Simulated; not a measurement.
# Quasiparticle gap of CuBiSeO (P4/nmm)

Aim: the quasiparticle gap of CuBiSeO (P4/nmm), starting from r2SCAN.

Program: an electronic-structure code. Level of theory: r2SCAN, then G0W0 on it, plane waves, PAW. Results are calculated unless marked as measured.

Report form: the programs' logs are mostly left out.

In doubt: one-shot GW on d or f shells is unsure (step 4), so the values of those runs are not to be relied on; masses and optical values from hybrid runs of this build are listed as unsure (in some of the runs), which bears on the screening that GW takes from such a start.

## Step 1: The structure

Symmetry: P4/nmm, No. 129, tetragonal system. Conventional cell: a = 3.922 Å, b = 3.922 Å, c = 8.913 Å, α = 90.00°, β = 90.00°, γ = 90.00°. Nearest to Cu lie 4 Se at 2.49 Å and 4 Cu at 2.77 Å. Nearest to Bi lie 4 O at 2.32 Å and 4 Se at 3.24 Å. Nearest to Se lie 4 Cu at 2.49 Å and 4 Bi at 3.24 Å. O has 4 Bi at 2.32 Å nearest. Farther neighbours and most contacts between anions are not listed.

The start is a cell given as: measured lattice (from a paper), with positions from the Materials Project. Spin-orbit coupling is left out unless a step names it.

The logs state that the PAW files were generated under PBE.

## Step 2: Relaxation

The structure is relaxed first.

This step: DFT, r2SCAN, plane waves, PAW; PAW set soft_1.

File input.yaml:

```yaml
crystal:
  lattice:
    - [3.9221, 0.0, 0.0]
    - [0.0, 3.9221, 0.0]
    - [0.0, 0.0, 8.9133]
  atoms:
    - { symbol: Cu, position: [0.0, 0.0, 0.5] }
    - { symbol: Cu, position: [0.5, 0.5, 0.5] }
    - { symbol: Bi, position: [0.0, 0.5, 0.860179] }
    - { symbol: Bi, position: [0.5, 0.0, 0.139821] }
    - { symbol: Se, position: [0.5, 0.0, 0.672824] }
    - { symbol: Se, position: [0.0, 0.5, 0.327176] }
    - { symbol: O, position: [0.5, 0.5, 0.0] }
    - { symbol: O, position: [0.0, 0.0, 0.0] }
kpoints:
  mp_grid: { grid: [6, 6, 2] }
hamiltonian:
  xc: r2scan
  pseudopotentials: { kind: paw, paw: { folder: soft_1 } }
scf:
  occupations: { method: fermi_dirac, width: 0.02 }
relax:
  f_tol: 0.02
  max_steps: 60
```

Started as:

```
dft run input.yaml --threads 24 --pin off --max-ram 82944MiB --backend cuda --events-out ev --progress --plain --runs-dir out --devices 1 --max-vram 78GiB
```

Wall time 2.1 s (1 × NVIDIA GB200 (shared by 2 runs) with 24 threads of Arm Neoverse V2, shared host); peak memory 1 GiB.

Hardly anything moved in the relaxation; the energy changed by under 0.2 meV an atom.

## Step 3: Bands along the symmetry lines

Levels along a band path and on the mesh show where this functional puts the band edges.

File input.yaml:

```yaml
crystal:
  lattice:
    - [3.9221, 0.0, 0.0]
    - [0.0, 3.9221, 0.0]
    - [0.0, 0.0, 8.9133]
  atoms:
    - { symbol: Cu, position: [0.0, 0.0, 0.5] }
    - { symbol: Cu, position: [0.5, 0.5, 0.5] }
    - { symbol: Bi, position: [0.0, 0.5, 0.8600640328] }
    - { symbol: Bi, position: [0.5, 0.0, 0.1399359672] }
    - { symbol: Se, position: [0.5, 0.0, 0.6731283907] }
    - { symbol: Se, position: [0.0, 0.5, 0.3268716093] }
    - { symbol: O, position: [0.5, 0.5, 0.0] }
    - { symbol: O, position: [0.0, 0.0, 0.0] }
kpoints:
  mp_grid: { grid: [6, 6, 4] }
  band_path:
    path:
      - [[0.0, 0.0, 0.0], [0.0, 0.5, 0.0], [0.5, 0.5, 0.0], [0.0, 0.0, 0.0], [0.0, 0.0, 0.5], [0.0, 0.5, 0.5], [0.5, 0.5, 0.5], [0.0, 0.0, 0.5]]
      - [[0.0, 0.5, 0.0], [0.0, 0.5, 0.5]]
      - [[0.5, 0.5, 0.0], [0.5, 0.5, 0.5]]
    npoints: 10
hamiltonian:
  xc: r2scan
  pseudopotentials: { kind: paw, paw: { folder: soft_1 } }
scf:
  occupations: { method: fermi_dirac, width: 0.02 }
  n_extra_bands: 6
output:
  eigenvalues: true
  forces: true
  stress: true
```

It took 3 s on 1 × NVIDIA GB200 (shared by 2 runs) with 24 threads; peak memory 1.1 GiB.

This step gave:

* pressure: 0.7640 GPa
* filled bands: 56
* gap: 0.5509 eV
* valence top at: k = (0.167, 0.167, 0.000)
* conduction bottom at: Z
* least direct gap: 0.6372 eV

Over mesh and path the gap is 0.551 eV, from k = (0.167, 0.167, 0.000) to k = (0.000, 0.000, 0.500). The least direct gap found is 0.637 eV, at k = (0.000, 0.000, 0.500).

The electronic bands at the labelled points (eV, zero at the top of the highest nominally filled band):

```tsv
point	band 53	band 54	band 55	band 56	band 57	band 58	band 59	band 60
Γ	-1.19	-0.81	-0.40	-0.40	0.58	1.22	3.50	3.50
halfway	-0.88	-0.65	-0.40	-0.24	1.79	2.21	2.36	3.09
X	-0.66	-0.66	-0.30	-0.30	2.22	2.22	3.27	3.27
halfway	-1.36	-1.36	-0.98	-0.98	2.23	2.23	2.89	2.89
M	-1.77	-1.77	-1.20	-1.20	0.93	0.93	2.92	2.92
halfway	-1.12	-1.08	-0.77	-0.41	1.70	2.41	2.92	3.11
Γ	-1.19	-0.81	-0.40	-0.40	0.58	1.22	3.50	3.50
halfway	-1.19	-0.83	-0.25	-0.25	0.61	0.90	3.05	3.05
Z	-1.19	-0.81	-0.09	-0.09	0.55	0.67	2.72	2.72
halfway	-0.97	-0.87	-0.57	-0.06	1.96	2.16	2.98	3.11
R	-0.60	-0.60	-0.32	-0.32	2.07	2.07	3.34	3.34
halfway	-1.35	-1.35	-0.76	-0.76	1.57	1.57	3.55	3.55
A	-1.77	-1.77	-1.03	-1.03	1.95	1.95	2.81	2.81
halfway	-1.25	-1.05	-0.96	-0.31	1.53	2.66	2.83	3.59
Z	-1.19	-0.81	-0.09	-0.09	0.55	0.67	2.72	2.72
jump to X	-0.66	-0.66	-0.30	-0.30	2.22	2.22	3.27	3.27
halfway	-0.63	-0.63	-0.31	-0.31	2.14	2.14	3.31	3.31
R	-0.60	-0.60	-0.32	-0.32	2.07	2.07	3.34	3.34
jump to M	-1.77	-1.77	-1.20	-1.20	0.93	0.93	2.92	2.92
halfway	-1.77	-1.77	-1.10	-1.10	1.30	1.30	3.09	3.09
A	-1.77	-1.77	-1.03	-1.03	1.95	1.95	2.81	2.81
```

## Step 4: One-shot GW

G0W0 replaces the xc potential by a self-energy built once from the orbitals of the start. Levels are corrected in the window of bands that the input names, at points of the mesh.

This step: G0W0 on r2SCAN, plane waves, PAW; PAW set soft_1.

input.yaml, the sections that differ from step 3:

```yaml
kpoints:
  mp_grid: { grid: [4, 4, 2] }
scf:
  occupations: { method: fixed }
gw:
  n_empty_bands: 880
  ecut_chi: 200.0
  qp_bands: [v2, c2]
  qp_kpoints: band_edges
  screening: { model: contour_deformation }
# crystal, hamiltonian: as in step 3
# output: removed
```

Elapsed: 25 s, on 1 × NVIDIA GB200 (shared by 2 runs) with 24 threads; peak memory 3.9 GiB.

This step gave:

```
bands summed                                    : 936
RPA ε∞ on this mesh (eigenvalues)               : 11.35, 19.82, 19.82
plane waves in the screening matrix             : 905
q-points in the mesh                            : 32
G0W0 gap over the corrected points              : 0.5607 eV
k of the valence top                            : 0, 0.25, -0.5
k of the conduction bottom                      : 0, 0, -0.5
starting gap on the mesh                        : 0.5878 eV
Z at the valence top                            : 0.6982
Z at the conduction bottom                      : 0.7751
least direct G0W0 gap over the corrected points : 0.5847 eV
```

Over 10 of 12 irreducible mesh points the G0W0 gap is 0.561 eV, from k = (0.000, 0.250, -0.500) to k = (0.000, 0.000, -0.500). The r2SCAN gap of this run on the mesh is 0.588 eV. The two states that bound the G0W0 gap lie that far apart at the start, so the correction of the gap is 0.561 − 0.588 = −0.027 eV. The start of this run differs from the step before in mesh (6×6×4 and 4×4×2).

Labels follow the order of the start: v1 is the top filled band, c1 the lowest empty one; levels that stay degenerate share a row, the window can cut a multiplet, doubted levels are not marked in this list, bands outside the window were not corrected, and the list may be a part of the corrected levels. The levels before and after the correction (eV, zero at the valence-band top of each column):

```tsv
	conduction bottom	valence top
Kohn-Sham	0.59	0.00
G0W0	0.56	0.00
```

```tsv
	level	occupation	energy (eV)
Kohn-Sham	(0 0 -0.5) v2-v1	2	-0.031
Kohn-Sham	(0 0 -0.5) c1	0	0.588
Kohn-Sham	(0 0 -0.5) c2	0	0.708
Kohn-Sham	(0 0.25 -0.5) v2	2	-0.520
Kohn-Sham	(0 0.25 -0.5) v1	2	0.000
Kohn-Sham	(0 0.25 -0.5) c1	0	2.003
Kohn-Sham	(0 0.25 -0.5) c2	0	2.195
G0W0	(0 0 -0.5) v2-v1	2	-0.024
G0W0	(0 0 -0.5) c1	0	0.561
G0W0	(0 0 -0.5) c2	0	0.826
G0W0	(0 0.25 -0.5) v2	2	-0.515
G0W0	(0 0.25 -0.5) v1	2	0.000
G0W0	(0 0.25 -0.5) c1	0	2.084
G0W0	(0 0.25 -0.5) c2	0	2.384
```

The parts of the quasiparticle energy for the two states that bound the G0W0 gap, in eV on the run's own scale (QP = start + Σx + Σc − Vxc, with Σc at the quasiparticle energy):

```tsv
edge	k	band	start	Σx	Σc	Vxc	Z	QP
valence top	(0.000, 0.250, -0.500)	56	12.198	−31.778	4.548	−27.168	0.698	12.135
conduction bottom	(0.000, 0.000, -0.500)	57	12.786	−9.691	−3.959	−13.560	0.775	12.696
```

## Step 5: Spin-orbit coupling

This run has two-component orbitals with spin-orbit coupling.

This step: DFT, r2SCAN with spin-orbit coupling, plane waves, PAW; PAW set soft_1.

File input.yaml:

```yaml
crystal:
  lattice:
    - [3.9221, 0.0, 0.0]
    - [0.0, 3.9221, 0.0]
    - [0.0, 0.0, 8.9133]
  atoms:
    - { symbol: Cu, position: [0.0, 0.0, 0.5] }
    - { symbol: Cu, position: [0.5, 0.5, 0.5] }
    - { symbol: Bi, position: [0.0, 0.5, 0.8600640328] }
    - { symbol: Bi, position: [0.5, 0.0, 0.1399359672] }
    - { symbol: Se, position: [0.5, 0.0, 0.6731283907] }
    - { symbol: Se, position: [0.0, 0.5, 0.3268716093] }
    - { symbol: O, position: [0.5, 0.5, 0.0] }
    - { symbol: O, position: [0.0, 0.0, 0.0] }
kpoints:
  mp_grid: { grid: [6, 6, 4] }
  band_path:
    path:
      - [0.0, 0.0, 0.0]
      - [0.0, 0.5, 0.0]
      - [0.5, 0.5, 0.0]
      - [0.0, 0.0, 0.5]
      - [0.0, 0.5, 0.5]
      - [0.5, 0.5, 0.5]
      - [0.1666666667, 0.1666666667, 0.0]
    npoints: 1
hamiltonian:
  xc: r2scan
  pseudopotentials: { kind: paw_fr, paw: { folder: soft_1 } }
scf:
  occupations: { method: fermi_dirac, width: 0.02 }
  n_extra_bands: 12
magnetization:
  noncollinear: true
  spin_orbit: true
output:
  eigenvalues: true
  forces: true
  stress: true
```

Wall time 3.6 s (1 × NVIDIA GB200 (shared by 2 runs) with 24 threads); peak memory 1.6 GiB; 20 s of CPU time.

This step gave:

- pressure: 1.226 GPa
- gap: 0.2228 eV
- valence top at: Z
- conduction bottom at: Z
- least direct gap: 0.2228 eV

Over mesh and listed points the gap is 0.223 eV, direct, at k = (0.000, 0.000, 0.500). r2SCAN+SOC against r2SCAN: 0.223 − 0.551 = −0.328 eV. Mesh, set of files and cutoff are the same, but the valence top lies at another k point, so this need not be the shift of one pair of states. The spin-orbit run sees mesh and listed points alone, so its gap is an upper bound: the coupling can move an edge off these points, and the change over the zone, its sign included where it is small, is not known.

## Step 6: The runs together

Each gap is the least one over the points named; times are wall times on shared hosts, not benchmarks. A G0W0 time includes the run's own self-consistent start. Runs with listed points see these and the mesh alone, so an edge that moves elsewhere is missed. Rows marked * are further runs, not shown as steps, whose inputs differ from the G0W0 step on the same start in the columns given; solver thresholds can differ too. Symmetry makes (0.000, 0.000, 0.500) and (0.000, 0.000, -0.500) one point.

```tsv
level	mesh	files, cutoff	bands summed, screening	points	gap (eV)	valence top	conduction bottom	least direct gap (eV)	time
r2SCAN	6×6×4	soft_1 PAW, 500 eV	-	mesh and path	0.551	(0.167, 0.167, 0.000)	(0.000, 0.000, 0.500)	0.637	3 s
r2SCAN+SOC	6×6×4	soft_1 PAW, 500 eV	-	mesh and listed points	0.223	(0.000, 0.000, 0.500)	(0.000, 0.000, 0.500)	0.223	3.6 s
G0W0@r2SCAN*	4×4×2	soft_1 PAW, 500 eV	200, 60 eV	10 of 12 irreducible mesh points	0.933	(0.000, 0.250, -0.500)	(0.000, 0.000, -0.500)	0.965	4.1 s
G0W0@r2SCAN*	4×4×2	soft_1 PAW, 500 eV	465, 120 eV	10 of 12 irreducible mesh points	0.618	(0.000, 0.250, -0.500)	(0.000, 0.000, -0.500)	0.643	12 s
G0W0@r2SCAN	4×4×2	soft_1 PAW, 500 eV	936, 200 eV	10 of 12 irreducible mesh points	0.561	(0.000, 0.250, -0.500)	(0.000, 0.000, -0.500)	0.585	25 s
G0W0@r2SCAN*	4×4×2	soft_1 PAW, 500 eV	465, 120 eV, plasmon pole	10 of 12 irreducible mesh points	0.546	(0.000, 0.250, -0.500)	(0.000, 0.000, -0.500)	0.572	5.9 s
```

## Step 7: Outcome

* r2SCAN gap over mesh and path: 0.551 eV, from k = (0.167, 0.167, 0.000) to k = (0.000, 0.000, 0.500)
* G0W0@r2SCAN gap over 10 of 12 irreducible mesh points: 0.561 eV, from k = (0.000, 0.250, -0.500) to k = (0.000, 0.000, -0.500)
* r2SCAN+SOC gap over mesh and listed points: 0.223 eV
* GW settings: 4×4×2 mesh, 880 empty bands, screening to 200 eV, PAW set soft_1 files
* known limits: finite bands, screening cutoff and k mesh; no spin-orbit coupling in G0W0; band order with spin-orbit coupling not checked; d shells not analysed

What this shows: Over 10 of 12 irreducible mesh points the G0W0 gap is 0.561 eV, from k = (0.000, 0.250, -0.500) to k = (0.000, 0.000, -0.500). The r2SCAN gap of this run on the mesh is 0.588 eV. The two states that bound the G0W0 gap lie that far apart at the start, so the correction of the gap is 0.561 − 0.588 = −0.027 eV. The valence state moves by 12.135 − 12.198 = −0.063 eV and the conduction state by 12.696 − 12.786 = −0.090 eV, on the run's own scale; with 200 bands the edge states move by +0.005 and +0.350 eV, so the split between the edges depends on the bands and cutoff. Over mesh and path, r2SCAN puts the valence top at k = (0.167, 0.167, 0.000), where no G0W0 correction was computed. The G0W0 gap over the whole zone is therefore not known from this run; at its settings it can only be equal to or under the 0.561 eV found, and no correction is carried over from another point. For the start itself the gap is 0.551 eV over mesh and path and 0.588 eV on the mesh of the G0W0 run, in runs that differ in mesh (6×6×4 and 4×4×2). From 200 bands and 60 eV to 936 bands and 200 eV the gap moves by 0.561 − 0.933 = −0.372 eV (rung by rung 0.933, 0.618, 0.561 eV); bands and screening cutoff rise together, so their parts are not told apart. A line in one over the bands through the two highest rungs gives 0.561 + (0.561 − 0.618) × 465 / (936 − 465) = 0.505 eV, and through the pair below 0.618 + (0.618 − 0.933) × 200 / (465 − 200) = 0.380 eV. The two differ by 0.125 eV, not under the 0.030 eV asked, so the law does not hold well over these rungs and the limit is not known. With the plasmon pole model in place of the contour deformation model and all else as in the G0W0@r2SCAN row with 465 bands, the gap differs by 0.546 − 0.618 = −0.072 eV. G0W0 on other starts in this series, not shown as steps and not all at these settings: 0.935 eV on HSE06 (4×4×2, soft_1 PAW, 465 bands, 120 eV). r2SCAN+SOC against r2SCAN: 0.223 − 0.551 = −0.328 eV. Mesh, set of files and cutoff are the same, but the valence top lies at another k point, so this need not be the shift of one pair of states. The spin-orbit run sees mesh and listed points alone, so its gap is an upper bound: the coupling can move an edge off these points, and the change over the zone, its sign included where it is small, is not known. What spin-orbit coupling does to the G0W0 levels was not computed, so no sum with the G0W0 gap is formed. The G0W0 runs are scalar-relativistic. With heavy atoms and a narrow start gap, spin-orbit coupling can change the order of the bands at the edges; the order was not checked, and the scalar-relativistic G0W0 gap may be a model value. One-shot GW is known to converge slowly in bands for compounds with shallow d shells. The cell holds Cu; the filling of the d shell and its place against the gap were not analysed here. No pair of G0W0 runs that differ in the mesh alone is shown (4×4×2 is a supercell whose nearest images lie 16 Å apart), so the error from the mesh is not known here. G0W0 is shown with one set of atomic data (soft_1 PAW), so the error from the files is not known here.

[Paths, hosts, dates, memory and timing lines, banners, echoed tables and standing remarks are left out of the program output.]

[Logs are printed without paths, hosts, clocks, repeated set-up lines and the standing remarks that a program may print on its own settings, such as how far it seeks lower states.]

[Runs of the session that timed out or met a known fault of the program may be left out.]

[Cells called generated may have been cut or substituted from an entry of the Crystallography Open Database or the Materials Project.]

[Hosts, paths, dates, database ids (printed as entryN), source tags and the programs' standing remarks are cut or masked in the printed files.]

[Where an RPA ε∞ is given, it is that of the G0W0 mesh and is not shown converged in it. Names of k-points follow the symmetry that the program found, which can be lower than the space group named. Band edges on a path are those of the sampled points; other points can move an edge, and change direct to indirect where valleys lie close.]

[Hybrid gaps are those of their k-mesh and are not shown converged in it.]
